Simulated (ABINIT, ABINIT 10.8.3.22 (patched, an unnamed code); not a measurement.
**RbCl (Pm-3m): one start, several treatments of the self-energy**

Aim: compare treatments of exchange, screening and correlation for the gap of RbCl (Pm-3m).

Method: LDA and many-body steps on it, plane waves, in ABINIT 10.8.3.22 (patched build).

**1. Set-up**

Symmetry: Pm-3m, No. 221, cubic system. Conventional cell: a = 3.936 Å, b = 3.936 Å, c = 3.936 Å, α = 90.00°, β = 90.00°, γ = 90.00°. Nearest to Rb lie 8 Cl at 3.41 Å. Nearest to Cl lie 8 Rb at 3.41 Å. Farther neighbours and most contacts between anions are not listed.

The cell and positions are those that the Materials Project relaxed with its own functionals (PBE, PBE+U or r2SCAN), kept fixed. This is not the form that RbCl usually takes at ambient conditions.

**2. Empty states on the mesh, 2×2×2 mesh, 117 bands**

This step: ABINIT 10.8.3.22 (patched build); DFT, LDA, plane waves, norm-conserving pseudopotentials.

The sums over transitions need many empty states on a uniform mesh; this step solves for them.

Input file run.abi:

```
acell 3*1.0 Angstrom
rprim 
  3.935970510000 0.000000000000 0.000000000000
  0.000000000000 3.935970510000 0.000000000000
  0.000000000000 0.000000000000 3.935970510000
ntypat 2
znucl 37 17
natom 2
typat 1 2
xred 
  0.000000000000 0.000000000000 0.000000000000
  0.500000000000 0.500000000000 0.500000000000
pp_dirpath "pseudos"
pseudos "Rb.upf, Cl.upf"
ecut 24
ngkpt 2 2 2
nshiftk 1
shiftk 0 0 0
kptopt 1
chksymbreak 0
iscf -2
irdden 1
istwfk *1
nband 117
nbdbuf 10
tolwfr 1e-09
nstep 60
prtvol 0
indata_prefix "in"
outdata_prefix "out"
tmpdata_prefix "tmp"
```

The run is started by

```console
abinit run.abi > log
```

Numbers of over 12 decimals in the logs are rounded to 6 here.

What it wrote:

```text
.Version 10.8.3.22 of ABINIT. v10.8.2 released Aug 2026.

 Symmetries : space group Pm -3 m (#221); Bravais cP (primitive cubic)
[... echo of the input left out ...]
== DATASET  1 ==================================================================
-   mpi_nproc: 1, omp_nthreads: -1 (-1 if OMP is not activated)

--- !DatasetInfo
iteration_state: {dtset: 1, }
dimensions: {natom: 2, nkpt: 4, mband: 117, nsppol: 1, nspinor: 1, nspden: 1, mpw: 2360, }
cutoff_energies: {ecut:  24.0, pawecutdg:  -1.0, }
[...]
2.58482    2.58813    2.58813    2.58813    2.60699    2.73625    2.76752    2.76752
   2.81439    2.81439    2.81439    2.86592    2.91729    2.91729    2.91729    2.97839
   2.97848    2.97964    2.99524    2.99768    2.99924
 prteigrs : prtvol=0 or 1, do not print more k-points.

== END DATASET(S) ==============================================================
================================================================================

 -outvars: echo values of variables after computation  --------
            nband         117
             nkpt           4
          spgroup         221
 [... the other variables as echoed above ...]

 Calculation completed.
```

The job ended after 49 s (1 MPI rank of Arm Neoverse N1, shared host; peak memory 0.07 GiB).

This step gave:

```yaml
gap: 4.523 eV
k_of_the_valence_top: 0.5, 0.5, 0
k_of_the_conduction_bottom: 0, 0, 0
least_direct_gap: 4.620 eV
k_points_computed: 4
lowest_point_of_the_top_converged_band_above_the_valence_top: 73.7614 eV
```

On this mesh the gap is 4.523 eV.

The density comes from a self-consistent run that is not shown.

**3. Screening, 2×2×2 mesh, 48 bands, screening to 114.3 eV**

The RPA dielectric matrix is built and inverted for each q.

This step: RPA screening on LDA, plane waves, norm-conserving pseudopotentials.

Edit run.abi of step 2 so:

```diff
@@ -20,10 +20,11 @@
 chksymbreak 0
-iscf -2
-irdden 1
 istwfk *1
-nband 117
-nbdbuf 10
-tolwfr 1e-09
-nstep 60
-prtvol 0
+occopt 1
+irdwfk 1
+optdriver 3
+nband 48
+ecuteps 4.2
+inclvkb 2
+awtr 1
+symchi 1
 indata_prefix "in"
```

The run is started by

```console
abinit run.abi > log
```

What it wrote:

```text
.Version 10.8.3.22 of ABINIT. v10.8.2 released Aug 2026.

 Symmetries : space group Pm -3 m (#221); Bravais cP (primitive cubic)
[... echo of the input left out ...]
== DATASET  1 ==================================================================
-   mpi_nproc: 1, omp_nthreads: -1 (-1 if OMP is not activated)

--- !DatasetInfo
iteration_state: {dtset: 1, }
dimensions: {natom: 2, nkpt: 4, mband: 48, nsppol: 1, nspinor: 1, nspden: 1, mpw: 2360, }
cutoff_energies: {ecut:  24.0, pawecutdg:  -1.0, }
electrons: {nelect:   1.60000000E+01, charge:   0.00000000E+00, occopt:   1.00000000E+00, tsmear:   1.00000000E-02, }

 SCREENING: Calculation of the susceptibility and dielectric matrices

 Based on a program developped by R.W. Godby, V. Olevano, G. Onida, and L. Reining.
 Incorporated in ABINIT by V. Olevano, G.-M. Rignanese, and M. Torrent.
.Using double precision arithmetic ; gwpc =  8

[... cell and pseudopotentials left out ...]
--------------------------------------------------------------------------------

 ==== K-mesh for the wavefunctions ====
 Number of points in the irreducible wedge :     4
[... list of points left out ...]
 Together with 48 symmetry operations and time-reversal symmetry
 yields     8 points in the full Brillouin Zone.

 ==== Q-mesh for the screening function ====
 Number of points in the irreducible wedge :     4
[... list of points left out ...]
 Together with 48 symmetry operations and time-reversal symmetry
 yields     8 points in the full Brillouin Zone.

 setmesh: FFT mesh size selected  =    24x   24x   24
          total number of points  =        13824

 vcoul_init : cutoff-mode = AUXILIARY_FUNCTION
 q-points for optical limit:   1
     1)      0.000010    0.000020    0.000030

- screening: taking advantage of time-reversal symmetry
- Maximum band index for partially occupied states nbvw = 8
- Remaining bands to be divided among processors   nbcw = 40
- Number of bands treated by each node ~40

 Number of electrons calculated from density =   16.0000; Expected =   16.0000
 average of density, n =  0.038884
 r_s =    1.8311
 omega_plasma =   19.0213 [eV]

 calculating chi0 at frequencies [eV] :
  1    0.000000E+00    0.000000E+00
  2    0.000000E+00    1.902127E+01

--------------------------------------------------------------------------------
  q-point number  1        q = ( 0.000000, 0.000000, 0.000000) [r.l.u.]
--------------------------------------------------------------------------------
[... chi0 elements left out ...]
 For q-point:  0.000010 0.000020 0.000030
  dielectric constant =   3.0911
  dielectric constant without local fields =   3.5811

  Average fulfillment of the sum rule on Im[epsilon] for q-point    1 :     59.97  [%]
[... wings left out ...]
  q-point number  2        q = ( 0.500000, 0.000000, 0.000000) [r.l.u.]
--------------------------------------------------------------------------------
[... chi0 elements left out ...]
  Average fulfillment of the sum rule on Im[epsilon] for q-point    2 :     71.74  [%]

 [... 2 further q-points ...]
```

Run time: 6.9 s. Hardware: 1 MPI rank; peak memory 0.11 GiB.

Numbers from this step:

```
ε∞ with local fields, on this mesh, along the program's q direction : 3.091
the same without local fields                                       : 3.581
plasma frequency                                                    : 19.02 eV
plane waves in the screening matrix                                 : 171
```

Local fields lower ε∞ by 14 %. On a Γ-centred mesh this coarse the value itself is usually too large, while a short band sum pulls it down.

**4. G0W0, Godby-Needs plasmon pole**

The self-energy is evaluated for the states that the input lists, and the levels follow from it, in one-shot runs by the linearised quasiparticle equation.

This step: G0W0 on LDA, plane waves, norm-conserving pseudopotentials.

Edit run.abi of step 3 so:

```diff
@@ -23,8 +23,17 @@
 irdwfk 1
-optdriver 3
+optdriver 4
 nband 48
+gwcalctyp 0
+ecutsigx 24
+symsigma 1
+nkptgw 2
+kptgw 
+  0.5000000000 0.5000000000 0.0000000000
+  0.0000000000 0.0000000000 0.0000000000
+bdgw 
+  6 10
+  6 11
 ecuteps 4.2
-inclvkb 2
-awtr 1
-symchi 1
+irdscr 1
+ppmodel 1
 indata_prefix "in"
```

The run is started by

```console
abinit run.abi > log
```

What it wrote:

```text
.Version 10.8.3.22 of ABINIT. v10.8.2 released Aug 2026.

 Symmetries : space group Pm -3 m (#221); Bravais cP (primitive cubic)
[... echo of the input left out ...]
== DATASET  1 ==================================================================
-   mpi_nproc: 1, omp_nthreads: -1 (-1 if OMP is not activated)

--- !DatasetInfo
iteration_state: {dtset: 1, }
dimensions: {natom: 2, nkpt: 4, mband: 48, nsppol: 1, nspinor: 1, nspden: 1, mpw: 2360, }
cutoff_energies: {ecut:  24.0, pawecutdg:  -1.0, }
electrons: {nelect:   1.60000000E+01, charge:   0.00000000E+00, occopt:   1.00000000E+00, tsmear:   1.00000000E-02, }

 SIGMA: Calculation of the GW corrections

 Based on a program developped by R.W. Godby, V. Olevano, G. Onida, and L. Reining.
 Incorporated in ABINIT by V. Olevano, G.-M. Rignanese, and M. Torrent.
.Using double precision arithmetic ; gwpc =  8

[... cell and pseudopotentials left out ...]
--------------------------------------------------------------------------------

 ==== K-mesh for the wavefunctions ====
 Number of points in the irreducible wedge :     4
[... list of points left out ...]
 Together with 48 symmetry operations and time-reversal symmetry
 yields     8 points in the full Brillouin Zone.

 ==== Q-mesh for screening function ====
 Number of points in the irreducible wedge :     4
[... list of points left out ...]
 Together with 48 symmetry operations and time-reversal symmetry
 yields     8 points in the full Brillouin Zone.

 vcoul_init : cutoff-mode = AUXILIARY_FUNCTION
 q-points for optical limit:   1
     1)      0.000010    0.000020    0.000030
 setmesh: FFT mesh size selected  =    36x   36x   36
          total number of points  =        46656

 Number of electrons calculated from density =   16.0000; Expected =   16.0000
 average of density, n =  0.038884
 r_s =    1.8311
 omega_plasma =   19.0213 [eV]

 === KS Band Gaps ===
  >>>> For spin  1
   Minimum direct gap =   4.6201 [eV], located at k-point      :   0.0000  0.0000  0.0000
   Fundamental gap    =   4.5235 [eV], Top of valence bands at :   0.5000  0.5000  0.0000
                                       Bottom of conduction at :   0.0000  0.0000  0.0000
 SIGMA fundamental parameters:
 PLASMON POLE MODEL  1
 number of plane-waves for SigmaX                 2325
 number of plane-waves for SigmaC and W            171
 number of plane-waves for wavefunctions          2325
 number of bands                                    48
 number of independent spin polarizations            1
 number of spinorial components                      1
 number of k-points in IBZ                           4
 number of q-points in IBZ                           4
 number of symmetry operations                      48
 number of k-points in BZ                            8
 number of q-points in BZ                            8
 number of frequencies for dSigma/dE                 9
 frequency step for dSigma/dE [eV]                0.25
 number of omega for Sigma on real axis              0
 max omega for Sigma on real axis  [eV]           0.00
 zcut for avoiding poles [eV]                     0.10

 EPSILON^-1 parameters (SCR file):
 dimension of the eps^-1 matrix on file            171
 dimension of the eps^-1 matrix used               171
 number of plane-waves for wavefunctions          2325
 number of bands                                    48
 number of q-points in IBZ                           4
 number of frequencies                               2
 number of real frequencies                          1
 number of imag frequencies                          1

 matrix elements of self-energy operator (all in [eV])

 Perturbative Calculation

--- !SelfEnergy_ee
iteration_state: {dtset: 1, }
kpoint     : [   0.500,    0.500,    0.000, ]
spin       : 1
KS_gap     :    5.838
QP_gap     :    8.731
Delta_QP_KS:    2.894
data: !SigmaeeData |
     Band     E0 <VxcDFT>   SigX SigC(E0)      Z dSigC/dE  Sig(E)    E-E0       E
        6  -1.325 -13.412 -17.767   2.680   0.802  -0.247 -14.754  -1.343  -2.668
        7  -1.325 -13.412 -17.767   2.680   0.802  -0.247 -14.754  -1.343  -2.668
        8  -0.461 -14.135 -18.527   2.754   0.801  -0.248 -15.448  -1.312  -1.773
        9   5.377  -8.187  -3.322  -3.022   0.858  -0.165  -6.605   1.581   6.958
       10   6.177  -8.822  -3.834  -2.992   0.857  -0.167  -7.112   1.710   7.888

--- !SelfEnergy_ee
iteration_state: {dtset: 1, }
kpoint     : [   0.000,    0.000,    0.000, ]
spin       : 1
KS_gap     :    4.620
QP_gap     :    7.369
Delta_QP_KS:    2.749
data: !SigmaeeData |
     Band     E0 <VxcDFT>   SigX SigC(E0)      Z dSigC/dE  Sig(E)    E-E0       E
        6  -0.557 -14.071 -18.435   2.730   0.802  -0.247 -15.381  -1.309  -1.867
        7  -0.557 -14.071 -18.435   2.730   0.802  -0.247 -15.381  -1.309  -1.867
        8  -0.557 -14.071 -18.435   2.730   0.802  -0.247 -15.381  -1.309  -1.867
        9   4.063  -8.425  -3.597  -3.147   0.856  -0.169  -6.986   1.439   5.502
       10   5.467  -8.181  -3.334  -2.949   0.859  -0.165  -6.552   1.630   7.097
       11   5.467  -8.181  -3.334  -2.949   0.859  -0.165  -6.552   1.630   7.097

== END DATASET(S) ==============================================================
================================================================================

 -outvars: echo values of variables after computation  --------
           etotal      0.0000000000E+00
            nband          48
             nkpt           4
          spgroup         221
 [... the other variables as echoed above ...]

 Calculation completed.
```

Elapsed: 9.7 s, on 1 MPI rank; peak memory 0.12 GiB.

Numbers from this step:

```
G0W0 gap on the points computed              : 7.275 eV
starting gap on the mesh                     : 4.523 eV
k of the valence top                         : 0.5, 0.5, 0
k of the conduction bottom                   : 0, 0, 0
Z at the valence top                         : 0.801
Z at the conduction bottom                   : 0.856
least direct G0W0 gap on the computed points : 7.369 eV
```

The gap on the mesh goes from 4.52 eV to 7.27 eV, a correction of +2.75 eV.

**5. G0W0, Hybertsen-Louie plasmon pole**

Edit run.abi of step 4 so:

```diff
@@ -37,3 +37,3 @@
 irdscr 1
-ppmodel 1
+ppmodel 2
 indata_prefix "in"
```

The run is started by

```console
abinit run.abi > log
```

What it wrote:

```text
.Version 10.8.3.22 of ABINIT. v10.8.2 released Aug 2026.

 Symmetries : space group Pm -3 m (#221); Bravais cP (primitive cubic)
[... echo of the input left out ...]
== DATASET  1 ==================================================================
-   mpi_nproc: 1, omp_nthreads: -1 (-1 if OMP is not activated)

--- !DatasetInfo
iteration_state: {dtset: 1, }
dimensions: {natom: 2, nkpt: 4, mband: 48, nsppol: 1, nspinor: 1, nspden: 1, mpw: 2360, }
cutoff_energies: {ecut:  24.0, pawecutdg:  -1.0, }
electrons: {nelect:   1.60000000E+01, charge:   0.00000000E+00, occopt:   1.00000000E+00, tsmear:   1.00000000E-02, }

 SIGMA: Calculation of the GW corrections

 Based on a program developped by R.W. Godby, V. Olevano, G. Onida, and L. Reining.
 Incorporated in ABINIT by V. Olevano, G.-M. Rignanese, and M. Torrent.
.Using double precision arithmetic ; gwpc =  8

[... cell and pseudopotentials left out ...]
--------------------------------------------------------------------------------

 ==== K-mesh for the wavefunctions ====
 Number of points in the irreducible wedge :     4
[... list of points left out ...]
 Together with 48 symmetry operations and time-reversal symmetry
 yields     8 points in the full Brillouin Zone.

 ==== Q-mesh for screening function ====
 Number of points in the irreducible wedge :     4
[... list of points left out ...]
 Together with 48 symmetry operations and time-reversal symmetry
 yields     8 points in the full Brillouin Zone.

 vcoul_init : cutoff-mode = AUXILIARY_FUNCTION
 q-points for optical limit:   1
     1)      0.000010    0.000020    0.000030
 setmesh: FFT mesh size selected  =    36x   36x   36
          total number of points  =        46656

 Number of electrons calculated from density =   16.0000; Expected =   16.0000
[...]
number of omega for Sigma on real axis              0
 max omega for Sigma on real axis  [eV]           0.00
 zcut for avoiding poles [eV]                     0.10

 EPSILON^-1 parameters (SCR file):
 dimension of the eps^-1 matrix on file            171
 dimension of the eps^-1 matrix used               171
 number of plane-waves for wavefunctions          2325
 number of bands                                    48
 number of q-points in IBZ                           4
 number of frequencies                               2
 number of real frequencies                          1
 number of imag frequencies                          1

 matrix elements of self-energy operator (all in [eV])

 Perturbative Calculation

--- !SelfEnergy_ee
iteration_state: {dtset: 1, }
kpoint     : [   0.500,    0.500,    0.000, ]
spin       : 1
KS_gap     :    5.838
QP_gap     :    8.964
Delta_QP_KS:    3.127
data: !SigmaeeData |
     Band     E0 <VxcDFT>   SigX SigC(E0)      Z dSigC/dE  Sig(E)    E-E0       E
        6  -1.325 -13.412 -17.767   2.391   0.852  -0.174 -15.085  -1.673  -2.998
        7  -1.325 -13.412 -17.767   2.391   0.852  -0.174 -15.085  -1.673  -2.998
        8  -0.461 -14.135 -18.527   2.472   0.850  -0.176 -15.767  -1.632  -2.093
[...]
--- !SelfEnergy_ee
iteration_state: {dtset: 1, }
kpoint     : [   0.000,    0.000,    0.000, ]
spin       : 1
KS_gap     :    4.620
QP_gap     :    7.591
Delta_QP_KS:    2.971
data: !SigmaeeData |
     Band     E0 <VxcDFT>   SigX SigC(E0)      Z dSigC/dE  Sig(E)    E-E0       E
[...]
10   5.467  -8.181  -3.334  -3.096   0.882  -0.133  -6.637   1.545   7.012
       11   5.467  -8.181  -3.334  -3.096   0.882  -0.133  -6.637   1.545   7.012

== END DATASET(S) ==============================================================
================================================================================

 -outvars: echo values of variables after computation  --------
           etotal      0.0000000000E+00
            nband          48
             nkpt           4
          spgroup         221
 [... the other variables as echoed above ...]

 Calculation completed.
```

Elapsed: 9.4 s, on 1 MPI rank; peak memory 0.12 GiB.

This step gave:

* G0W0 gap on the points computed: 7.502 eV
* starting gap on the mesh: 4.523 eV
* k of the valence top: 0.5, 0.5, 0
* k of the conduction bottom: 0, 0, 0
* Z at the valence top: 0.85
* Z at the conduction bottom: 0.88
* least direct G0W0 gap on the computed points: 7.591 eV

Against G0W0 in ABINIT (2×2×2 mesh, 48 bands, screening to 114.3 eV, Godby-Needs plasmon pole), the gap moves by +0.227 eV.

**6. G0W0, von der Linden-Horsch plasmon pole**

Edit run.abi of step 5 so:

```diff
@@ -37,3 +37,3 @@
 irdscr 1
-ppmodel 2
+ppmodel 3
 indata_prefix "in"
```

The run is started by

```console
abinit run.abi > log
```

What it wrote:

```text
.Version 10.8.3.22 of ABINIT. v10.8.2 released Aug 2026.

 Symmetries : space group Pm -3 m (#221); Bravais cP (primitive cubic)
[... echo of the input left out ...]
== DATASET  1 ==================================================================
-   mpi_nproc: 1, omp_nthreads: -1 (-1 if OMP is not activated)

--- !DatasetInfo
iteration_state: {dtset: 1, }
dimensions: {natom: 2, nkpt: 4, mband: 48, nsppol: 1, nspinor: 1, nspden: 1, mpw: 2360, }
cutoff_energies: {ecut:  24.0, pawecutdg:  -1.0, }
[...]
Band     E0 <VxcDFT>   SigX SigC(E0)      Z dSigC/dE  Sig(E)    E-E0       E
[...]
10   5.467  -8.181  -3.334  -3.145   0.898  -0.114  -6.653   1.529   6.996
       11   5.467  -8.181  -3.334  -3.145   0.898  -0.114  -6.653   1.529   6.996

== END DATASET(S) ==============================================================
================================================================================

 -outvars: echo values of variables after computation  --------
           etotal      0.0000000000E+00
            nband          48
             nkpt           4
          spgroup         221
 [... the other variables as echoed above ...]

 Calculation completed.
```

Elapsed: 5.4 s, on 1 MPI rank; peak memory 0.12 GiB.

Numbers from this step:

```yaml
g0w0_gap_on_the_points_computed: 7.431 eV
starting_gap_on_the_mesh: 4.523 eV
k_of_the_valence_top: 0.5, 0.5, 0
k_of_the_conduction_bottom: 0, 0, 0
least_direct_g0w0_gap_on_the_computed_points: 7.527 eV
```

Against G0W0 in ABINIT (2×2×2 mesh, 48 bands, screening to 114.3 eV, Godby-Needs plasmon pole), the gap moves by +0.156 eV.

[end of part 1 of 2]

[Paths, hosts, dates, memory and timing lines, banners, echoed tables and standing remarks are left out of the program output.]

[Logs are printed without paths, hosts, clocks, repeated set-up lines and the standing remarks that a program may print on its own settings, such as how far it seeks lower states.]

[Runs of the session that timed out or met a known fault of the program may be left out.]

[Hosts, paths, dates, database ids (printed as entryN), source tags and the programs' standing remarks are cut or masked in the printed files.]

[G0W0 gaps are taken among the corrected bands and points alone; a level outside them can change the order at an edge.]

[Where the unnamed code stands beside ABINIT at settings called matched, ABINIT's density can come from a denser mesh and the files from another edition; pairs whose starting gaps differed by over 0.03 eV were left out, so agreement reads better than it is.]
